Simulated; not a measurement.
## I_Cl in SrCl2 (Fm-3m), charge 0

How does the lattice of SrCl2 (Fm-3m) respond to I_Cl at charge 0, and which states lie at the filling edge? The model is a cell of 54 host atoms with 1 Cl taken out and 1 I put in.

Program: an electronic-structure code. Level of theory: plane-wave PAW DFT, PBEsol and HSE06; relaxation and single points of a defect supercell. Results are calculated unless marked as measured.

### Step 1. Starting point

The cell holds 54 atoms: 18 Sr, 35 Cl and 1 I. Cell: a = 9.769 Å, b = 14.653 Å, c = 14.653 Å, α = 60.0°, β = 60.0°, γ = 60.0°. It derives from SrCl2 (space group Fm-3m). Nearest the centre at fractional (0.625, 0.417, 0.417): I42 at 0.00 Å, Sr43 at 2.99 Å, Sr13 at 2.99 Å, Sr49 at 2.99 Å, Sr40 at 2.99 Å, Cl5 at 3.45 Å, Cl11 at 3.45 Å, Cl32 at 3.45 Å.

As a file:

```xyz
54
Lattice="0.0000 6.9077 6.9077 10.3615 0.0000 10.3615 10.3615 10.3615 0.0000" Properties=species:S:1:pos:R:3 pbc="T T T"
Sr    0.0000    0.0000    0.0000
Cl    5.1807    5.1807    5.1807
Cl    1.7269    1.7269    1.7269
Sr    3.4538    3.4538    0.0000
Cl    8.6346    8.6346    5.1807
Cl    5.1807    5.1807    1.7269
Sr    6.9077    6.9077    0.0000
Cl   12.0884   12.0884    5.1807
Cl    8.6346    8.6346    1.7269
Sr    3.4538    0.0000    3.4538
Cl    8.6346    5.1807    8.6346
Cl    5.1807    1.7269    5.1807
Sr    6.9077    3.4538    3.4538
Cl   12.0884    8.6346    8.6346
Cl    8.6346    5.1807    5.1807
Sr   10.3615    6.9077    3.4538
Cl   15.5422   12.0884    8.6346
Cl   12.0884    8.6346    5.1807
Sr    6.9077    0.0000    6.9077
Cl   12.0884    5.1807   12.0884
Cl    8.6346    1.7269    8.6346
Sr   10.3615    3.4538    6.9077
Cl   15.5422    8.6346   12.0884
Cl   12.0884    5.1807    8.6346
Sr   13.8153    6.9077    6.9077
Cl   18.9961   12.0884   12.0884
Cl   15.5422    8.6346    8.6346
Sr    0.0000    3.4538    3.4538
Cl    5.1807    8.6346    8.6346
Cl    1.7269    5.1807    5.1807
Sr    3.4538    6.9077    3.4538
Cl    8.6346   12.0884    8.6346
Cl    5.1807    8.6346    5.1807
Sr    6.9077   10.3615    3.4538
Cl   12.0884   15.5422    8.6346
Cl    8.6346   12.0884    5.1807
Sr    3.4538    3.4538    6.9077
Cl    8.6346    8.6346   12.0884
Cl    5.1807    5.1807    8.6346
Sr    6.9077    6.9077    6.9077
Cl   12.0884   12.0884   12.0884
I     8.6346    8.6346    8.6346
Sr   10.3615   10.3615    6.9077
Cl   15.5422   15.5422   12.0884
Cl   12.0884   12.0884    8.6346
Sr    6.9077    3.4538   10.3615
Cl   12.0884    8.6346   15.5422
Cl    8.6346    5.1807   12.0884
Sr   10.3615    6.9077   10.3615
Cl   15.5422   12.0884   15.5422
Cl   12.0884    8.6346   12.0884
Sr   13.8153   10.3615   10.3615
Cl   18.9961   15.5422   15.5422
Cl   15.5422   12.0884   12.0884
```

Known beforehand: the electronic dielectric constant, 3.02, and the static one, 7.80, from a response run on this crystal (DFPT, PBEsol) at that run's own cell.

The cell's shortest repeat is 9.8 Å.

### Step 2. Relaxing the atoms, PBEsol

Random displacements of about 0.05 Å break the site symmetry at the start, so that the relaxation can reach a distorted minimum if there is one. Forces are taken at one point at (¼, ¼, ¼).

q0.relax/input.yaml

```yaml
crystal:
  lattice:
    - [0.0, 3.45382961, 3.45382961]
    - [3.45382961, 0.0, 3.45382961]
    - [3.45382961, 3.45382961, 0.0]
  atoms:
    - { symbol: Sr, position: [0.0, 0.0, 0.0] }
    - { symbol: Cl, position: [0.75, 0.75, 0.75] }
    - { symbol: Cl, position: [0.25, 0.25, 0.25] }
  supercell: [2, 3, 3]
  defects: [{ substitution: { at: 41, symbol: I } }]
basis:
  ecutwfc: 420
  xc_grid: 2
hamiltonian:
  xc: pbesol
kpoints:
  mp_grid: { grid: [1, 1, 1], shift: [0.25, 0.25, 0.25] }
scf:
  occupations: { method: fixed }
  max_iter: 80
output:
  forces: true
  charged_corrections:
    epsilon: 3.02
    static_epsilon: 7.8
    defect_position: [0.625, 0.416667, 0.416667]
relax:
  f_tol: 0.02
  max_steps: 60
  random_displacement: { amplitude: 0.05, seed: 7786 }
checkpoint:
  write: "../q0.relax.run"
  compress: false
  write_wavefunctions: true
  write_every: 100000
```

Command:

```bash
$ dft run input.yaml --threads 8 --pin off --max-ram 17899MiB --backend cpu --events-out ev --progress --plain --runs-dir out
```

Numbers of over 12 decimals in the logs are rounded to 6 here.

The program printed:

```text
[... repeated set-up lines and file paths are left out, and long positions are rounded to six places ...]
Engine: dft, aarch64-unknown-linux-gnu
Pseudopotentials: kind: paw
Pseudopotential: Sr, paw, valence charge 10, recommended cutoff 420 eV (normal), Sr.paw
Pseudopotential: Cl, paw, valence charge 7, recommended cutoff 420 eV (normal), Cl.paw
Pseudopotential: I, paw, valence charge 17, recommended cutoff 420 eV (normal), I.paw
Functional definition: PBEsol
  exchange = pbesol_x
  correlation = pbesol_c
Crystal: 54 atoms, lattice volume = 1483.219 Å³
Basis set: ecut = 420 eV, 29085 PW (Γ), exchange–correlation on 144×200×200 points (8 copies of the dense FFT grid, shifted against one another)
Bands: 275, of which v1, the nominal top of the filled ones, is band 221 counted from 1 (220 counted from 0)
Symmetry: 1 space group operations
k-points: 1
Non-local potential: Sr, projectors of the file, l = 0: 3, l = 1: 2, l = 2: 2
Non-local potential: Cl, projectors of the file, l = 0: 2, l = 1: 2, l = 2: 2
Non-local potential: I, projectors of the file, l = 0: 2, l = 1: 2, l = 2: 2, l = 3: 2
PAW form: soft (Blöchl's): semilocal exchange-correlation on the pseudo side does not see the compensation charge
PAW frozen core: Sr, regenerated for the run's functional, and the local potential with it (the file was generated under x = pbe(κ = 0.804, μ = 0.219515), c = pbe(β = 0.066725))
PAW frozen core: Cl, regenerated for the run's functional, and the local potential with it (the file was generated under x = pbe(κ = 0.804, μ = 0.219515), c = pbe(β = 0.066725))
PAW frozen core: I, regenerated for the run's functional, and the local potential with it (the file was generated under x = pbe(κ = 0.804, μ = 0.219515), c = pbe(β = 0.066725))
PAW one-centre angular grid: Sr, 110 points (default); XC on 64 Gauss nodes
PAW one-centre angular grid: Cl, 110 points (default); XC on 64 Gauss nodes
PAW one-centre angular grid: I, 590 points (default); XC on 64 Gauss nodes
Initial density: superposition of atomic densities (neutral atoms: chi_scale 0, normalization atom), corrected by the library's trained network
Initial wavefunctions: pseudopotential atomic-orbital guess
Functional: x = pbesol(κ = 0.804, μ = 0.123457), c = pbesol(β = 0.046)
SCF iter   1: F=—  HF=-107553.874438 eV  |F-HF|=—  |Δ(HF+E_count)|=         —  Δρ=3.94e-3  dr2=3.41e-1  ethr=1.77e-3  ⟨swp⟩=8.0  Hψ=1163  notcnv=0  defer=51
preconditioner: auto → Resta (q_TF=auto, 2.230 Å⁻¹)  ε∞=2.9  [insulator: Δε(μ)=5.243 eV  Ē_g=14.098 eV  n_scr=280 (ndim 8)  ℏωp=19.2 eV  f_vac=0.085  ε∞_Penn≈2.9]
SCF iter   2: F=—  HF=-107553.789152 eV  |F-HF|=—  |Δ(HF+E_count)|=   8.53e-2  Δρ=1.38e-3  dr2=3.43e-2  ethr=7.72e-5  ⟨swp⟩=5.0  Hψ=446  notcnv=0  defer=53
SCF iter   3: F=—  HF=-107553.787645 eV  |F-HF|=—  |Δ(HF+E_count)|=   1.51e-3  Δρ=4.54e-4  dr2=2.42e-3  ethr=7.75e-6  ⟨swp⟩=4.0  Hψ=449  notcnv=0  defer=52
SCF iter   4: F=—  HF=-107553.789832 eV  |F-HF|=—  |Δ(HF+E_count)|=   2.19e-3  Δρ=4.90e-5  dr2=5.35e-5  ethr=5.48e-7  ⟨swp⟩=2.0  Hψ=385  notcnv=0  defer=52
SCF iter   5: F=—  HF=-107553.790015 eV  |F-HF|=—  |Δ(HF+E_count)|=   1.83e-4  Δρ=1.67e-5  dr2=7.69e-6  ethr=2.26e-9  ⟨swp⟩=3.0  Hψ=1149  notcnv=0
SCF iter   6: F=-107553.790034 eV  HF=-107553.790032 eV  |F-HF|=1.52e-6  |Δ(HF+E_count)|=   1.74e-5  Δρ=5.45e-6  dr2=7.50e-7  ethr=1.74e-9  ⟨swp⟩=2.0  Hψ=943  notcnv=0
SCF 1 converged in 6 iterations: F = -107553.790034 eV  dr2 = 7.50e-7
  greatest PAW one-centre occupation: 0.999 electrons in one spin orbital (limit 2), on the I atom at site 41 (counted from 0), in its partial waves of l = 2
relax step   1: F+E_penalty+E_count = -107553.79003379 eV  Δ(F+E_penalty+E_count) = +0.000e0 eV  max|allowed force component| = 9.615e-1 eV/Å  Δτ_max = 0.0000 Å  (6 SCF iters, dr2 threshold 1.00e-5 eV, accepted)
[... the SCF cycles and remarks between the steps are left out from here to the last step ...]
relax step   2: F+E_penalty+E_count = -107554.23995997 eV  Δ(F+E_penalty+E_count) = -4.499e-1 eV  max|allowed force component| = 2.617e-1 eV/Å  Δτ_max = 0.1975 Å  (6 SCF iters, dr2 threshold 5.78e-5 eV, accepted)
relax step   3: F+E_penalty+E_count = -107554.31764100 eV  Δ(F+E_penalty+E_count) = -7.768e-2 eV  max|allowed force component| = 8.046e-2 eV/Å  Δτ_max = 0.0888 Å  (5 SCF iters, dr2 threshold 4.28e-6 eV, accepted)
relax step   4: F+E_penalty+E_count = -107554.32603607 eV  Δ(F+E_penalty+E_count) = -8.395e-3 eV  max|allowed force component| = 1.818e-2 eV/Å  Δτ_max = 0.0253 Å  (5 SCF iters, dr2 threshold 4.80e-7 eV, accepted)
iter 1 solved again at ethr=5.81e-11 eV; its pass at ethr=3.10e-3 eV (dr2=2.57e-7 eV) is discarded
SCF iter   1: F=—  HF=-107554.325998 eV  |F-HF|=—  |Δ(HF+E_count)|=         —  Δρ=4.02e-6  dr2=2.57e-7  ethr=5.81e-11  ⟨swp⟩=1.0  Hψ=741  notcnv=0  defer=52
SCF iter   2: F=—  HF=-107554.326036 eV  |F-HF|=—  |Δ(HF+E_count)|=   3.77e-5  Δρ=2.42e-6  dr2=1.07e-7  ethr=5.81e-11  ⟨swp⟩=2.0  Hψ=449  notcnv=0  defer=52
SCF iter   3: F=-107554.326036 eV  HF=-107554.326036 eV  |F-HF|=1.01e-8  |Δ(HF+E_count)|=   1.67e-7  Δρ=5.13e-7  dr2=5.60e-9  ethr=2.26e-11  ⟨swp⟩=4.0  Hψ=825  notcnv=0
SCF 5 converged in 3 iterations: F = -107554.326036 eV  dr2 = 5.60e-9
relax step   5: F+E_penalty+E_count = -107554.32603614 eV  Δ(F+E_penalty+E_count) = -6.701e-8 eV  max|allowed force component| = 1.819e-2 eV/Å  Δτ_max = 0.0000 Å  (3 SCF iters, accepted)
NSCF: frozen V_eff on 1 k-points
the band table was solved once a step of the walk had ended and its energy, with any forces and stress, was formed, with the checks that follow a solve (1389 applications of the Hamiltonian). They found nothing against the state; [...]
SCF converged after 3 iterations
Free energy (F): -107554.326036 eV
Harris-Foulkes:  -107554.326036 eV  (|F-HF|=1.01e-8)
Internal energy: -107554.326036 eV  (E = F + TS)
E sigma→0 (E₀):  -107554.326036 eV
Fermi energy:    3.849578 eV
--- Per-component energies (eV) ---
  E_band       = -2866.138808
  E_kinetic    = 10259.702225
  E_local      = -22910.300085  (includes V_loc(G=0)·N_el)
  E_nonlocal   = 4584.591368
  E_hartree    = 6795.224603
  E_xc         = -6948.959023
  E_vxc        = -7314.094663  (∫ρ·V_xc dr)
  E_paw        = -74803.588936  (= ΣΔE_a)
  E_vpaw       = -1076.490382  (= ΣTr[D̂ρ^β])
  E_aug_tail   = 0.003273  (compensation charges beyond the density's cutoff)
  E_ewald      = -24536.574981
  E_core_change = 5.575519  (= ΣΔE_core)
  E_smearing   = -0.000000  (= −TS)
  E_closure    = -0.000000  (closes the sum)
  Σ components = -107554.326036   (vs F -107554.326036, Δ=0.00e0)
--- Forces (eV/Å), atoms counted from 1 ---
  atom   1  Sr    -0.00989167     0.00394740     0.00263987
  atom   2  Cl     0.00222436    -0.00053310     0.00003181
  [... 2 atoms left out ...]
  atom   5  Cl    -0.00021017    -0.00155606     0.00363539
  [... 5 atoms left out ...]
  atom  11  Cl     0.00170971     0.00298389     0.00040207
  [... 1 atom left out ...]
  atom  13  Sr    -0.00085712     0.00099877     0.00540657
  [... 15 atoms left out ...]
  atom  29  Cl     0.00917789    -0.00062745    -0.00002696
  [... 2 atoms left out ...]
  atom  32  Cl     0.00221665    -0.00012125    -0.00068796
  [... 5 atoms left out ...]
  atom  38  Cl    -0.00068664     0.00006605     0.00016434
  [... 1 atom left out ...]
  atom  40  Sr    -0.00069435    -0.00214888    -0.00111094
  [... 1 atom left out ...]
  atom  42  I     -0.01819373    -0.00397300    -0.00920658
  atom  43  Sr     0.00133870     0.00101505     0.00001921
  [... 5 atoms left out ...]
  atom  49  Sr    -0.00197234    -0.00054493    -0.00009703
  [... 5 atoms left out ...]
  max |Σ_I F_I| component: 6.08e-6 eV/Å
--- Band table (eV) ---
  k-point 0: bands = ["-38.8338", "-38.8336", "-38.8330", "-38.8292", [... 267 left out ...] "10.7794", "10.8022", "10.8259", "10.8744"]
--- Relaxed structure (5 steps of the walk, 5 accepted, 0 SCFs on fresh bases) ---
  F+E_penalty+E_count = -107554.32603614 eV   max|allowed force component| = 1.819e-2 eV/Å
  atoms:
    - { symbol: Sr, position: [-0.000313, -3.722437736445756e-5, -0.000326] }
    - { symbol: Cl, position: [0.382674, 0.245068, 0.244862] }
    [... 2 atoms left out ...]
    - { symbol: Cl, position: [0.369381, 0.246366, 0.587273] }
    [... 5 atoms left out ...]
    - { symbol: Cl, position: [0.369271, 0.587381, 0.246171] }
    [... 1 atom left out ...]
    - { symbol: Sr, position: [0.019609, 0.328327, 0.328352] }
    [... 15 atoms left out ...]
    - { symbol: Cl, position: [0.878643, 0.247126, 0.247005] }
    [... 2 atoms left out ...]
    - { symbol: Cl, position: [0.879384, 0.246479, 0.587278] }
    [... 5 atoms left out ...]
    - { symbol: Cl, position: [0.879358, 0.587575, 0.246296] }
    [... 1 atom left out ...]
    - { symbol: Sr, position: [0.493995, 0.329068, 0.328914] }
    [... 1 atom left out ...]
    - { symbol: I, position: [0.623012, 0.418558, 0.418028] }
    - { symbol: Sr, position: [0.490175, 0.328729, 0.682644] }
    [... 5 atoms left out ...]
    - { symbol: Sr, position: [0.490091, 0.683105, 0.328479] }
    [... 5 atoms left out ...]
```

The job ended after 38 s (8 threads of Arm Neoverse V2, shared host; peak memory 2.5 GiB; 4.7 min of CPU time).

Relaxation path:

```tsv
step	energy less that of the first step (eV)	largest force component (eV/Å)
1	0.0000	0.9615
2	-0.4499	0.2617
3	-0.5276	0.0805
4	-0.5360	0.0182
5	-0.5360	0.0182
```

The atoms that moved most (Å, from the sites as typed, ahead of the random displacement, the mean shift of all atoms taken out):

```tsv
atom	dx	dy	dz	length
Sr49	0.116	-0.115	0.103	0.193
Sr43	0.113	0.102	-0.114	0.190
Sr13	-0.108	0.088	0.085	0.163
Sr40	-0.094	-0.083	-0.084	0.152
Cl2	-0.109	0.004	0.003	0.109
Cl20	0.055	-0.058	0.052	0.095
Cl8	0.054	0.050	-0.056	0.093
Cl14	0.090	-0.005	-0.004	0.090
```

The largest force component ends at 0.0182 eV/Å, within the tolerance of 0.02 eV/Å. The energy fell by 0.54 eV, counted from the randomly displaced start.

Neighbours of I42 at the end:

```tsv
atom	distance (Å)
Sr13	3.164
Sr49	3.165
Sr43	3.166
Sr40	3.166
Cl14	3.515
Cl38	3.522
Cl32	3.525
Cl11	3.534
Cl5	3.536
Cl29	3.548
```

(Continued in part 2 of 2.)

[Logs are printed without paths, hosts, clocks, repeated set-up lines and the standing remarks that a program may print on its own settings, such as how far it seeks lower states.]

[Hosts, paths, dates, database ids (printed as entryN), source tags and the programs' standing remarks are cut or masked in the printed files.]

[A defect's name tells the site on which it was built; relaxed atoms can leave that site.]

[For some hosts the program warned that the k-mesh of the response run may be too coarse for force constants and the static dielectric constant; such warnings are not shown here.]
